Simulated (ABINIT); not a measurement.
A series of runs on MgO (Fm-3m).

```cif
data_structure
_symmetry_space_group_name_H-M 'P 1'
_symmetry_Int_Tables_number 1
_cell_length_a 2.9656
_cell_length_b 2.9656
_cell_length_c 2.9656
_cell_angle_alpha 60.000
_cell_angle_beta 60.000
_cell_angle_gamma 60.000
_cell_volume 18.44
loop_
_atom_site_label
_atom_site_type_symbol
_atom_site_fract_x
_atom_site_fract_y
_atom_site_fract_z
_atom_site_occupancy
Mg1 Mg 0.00000 0.00000 0.00000 1
O2 O 0.50000 0.50000 0.50000 1
```

The cell and positions are those that the Materials Project relaxed with its own functionals (PBE, PBE+U or r2SCAN), kept fixed.

G0W0 on PBE (6×6×6 mesh, Godby-Needs plasmon pole), bands and screening cutoff raised together. Program: ABINIT 10.8.3.

```tsv
run	1000 / bands	G0W0 gap (eV)
476 bands, screening to 598.7 eV	2.101	7.358
330 bands, screening to 466.9 eV	3.03	7.333
225 bands, screening to 359.2 eV	4.444	7.304
149 bands, screening to 269.4 eV	6.711	7.256
66 bands, screening to 149.7 eV	15.15	7.068
```

Q: Fit the values against 1000 / bands by a straight line and predict the withheld run, 100 bands, screening to 203.5 eV (1000 / bands = 10). How good is the prediction?

Least squares: the means are x = 6.288 and y = 7.264 eV; Σ(x − x̄)(y − ȳ) = -2.433 and Σ(x − x̄)² = 110.3, so the slope is -0.02206.

G0W0: 7.402 −0.0221 x eV, with an r.m.s. residual of 0.002 eV. It predicts 7.182 eV; the run gave 7.184 eV, a miss of +0.002 eV, 1 % of the range of the series. The prediction is good.

The intercept estimates the gap at the basis limit on this mesh.

Limits: not at the basis limit.

Wall times in the study that this comes from, which may hold more runs than are used here (ABINIT, PBE, MgO, 2 atoms, cutoff 38 Ha), all on 4 MPI ranks of Arm Neoverse V2, shared host:

| run | k-mesh | bands | screening cutoff | frequencies | wall time |
| --- | --- | --- | --- | --- | --- |
| SCF | 8×8×8 | – | – | – | 4 s |
| states at fixed density | 6×6×6 | 484 | – | – | 13 s |
| screening | 6×6×6 | 66 | 5.5 Ha | plasmon pole | 33 s |
| G0W0 self-energy | 6×6×6 | 66 | 5.5 Ha | plasmon pole | 4 s |
| screening | 6×6×6 | 100 | 7.5 Ha | plasmon pole | 55 s |
| G0W0 self-energy | 6×6×6 | 100 | 7.5 Ha | plasmon pole | 7.7 s |
| screening | 6×6×6 | 149 | 9.9 Ha | plasmon pole | 98 s |
| G0W0 self-energy | 6×6×6 | 149 | 9.9 Ha | plasmon pole | 18 s |
| screening | 6×6×6 | 225 | 13.2 Ha | plasmon pole | 3.3 min |
| G0W0 self-energy | 6×6×6 | 225 | 13.2 Ha | plasmon pole | 64 s |
| screening | 6×6×6 | 330 | 17.2 Ha | plasmon pole | 8.1 min |
| G0W0 self-energy | 6×6×6 | 330 | 17.2 Ha | plasmon pole | 3.2 min |
| screening | 6×6×6 | 476 | 22 Ha | plasmon pole | 25 min |
| G0W0 self-energy | 6×6×6 | 476 | 22 Ha | plasmon pole | 10 min |

Each time is that of one step. Some steps read the files of earlier runs, which need not all be listed here.

[Paths, hosts, dates, memory and timing lines, banners, echoed tables and standing remarks are left out of the program output.]

[Logs are printed without paths, hosts, clocks, repeated set-up lines and the standing remarks that a program may print on its own settings, such as how far it seeks lower states.]

[Runs of the session that timed out or met a known fault of the program may be left out.]

[Hosts, paths, dates, database ids (printed as entryN), source tags and the programs' standing remarks are cut or masked in the printed files.]

[G0W0 gaps are taken among the corrected bands and points alone; a level outside them can change the order at an edge.]

[Where the unnamed code stands beside ABINIT at settings called matched, ABINIT's density can come from a denser mesh and the files from another edition; pairs whose starting gaps differed by over 0.03 eV were left out, so agreement reads better than it is.]
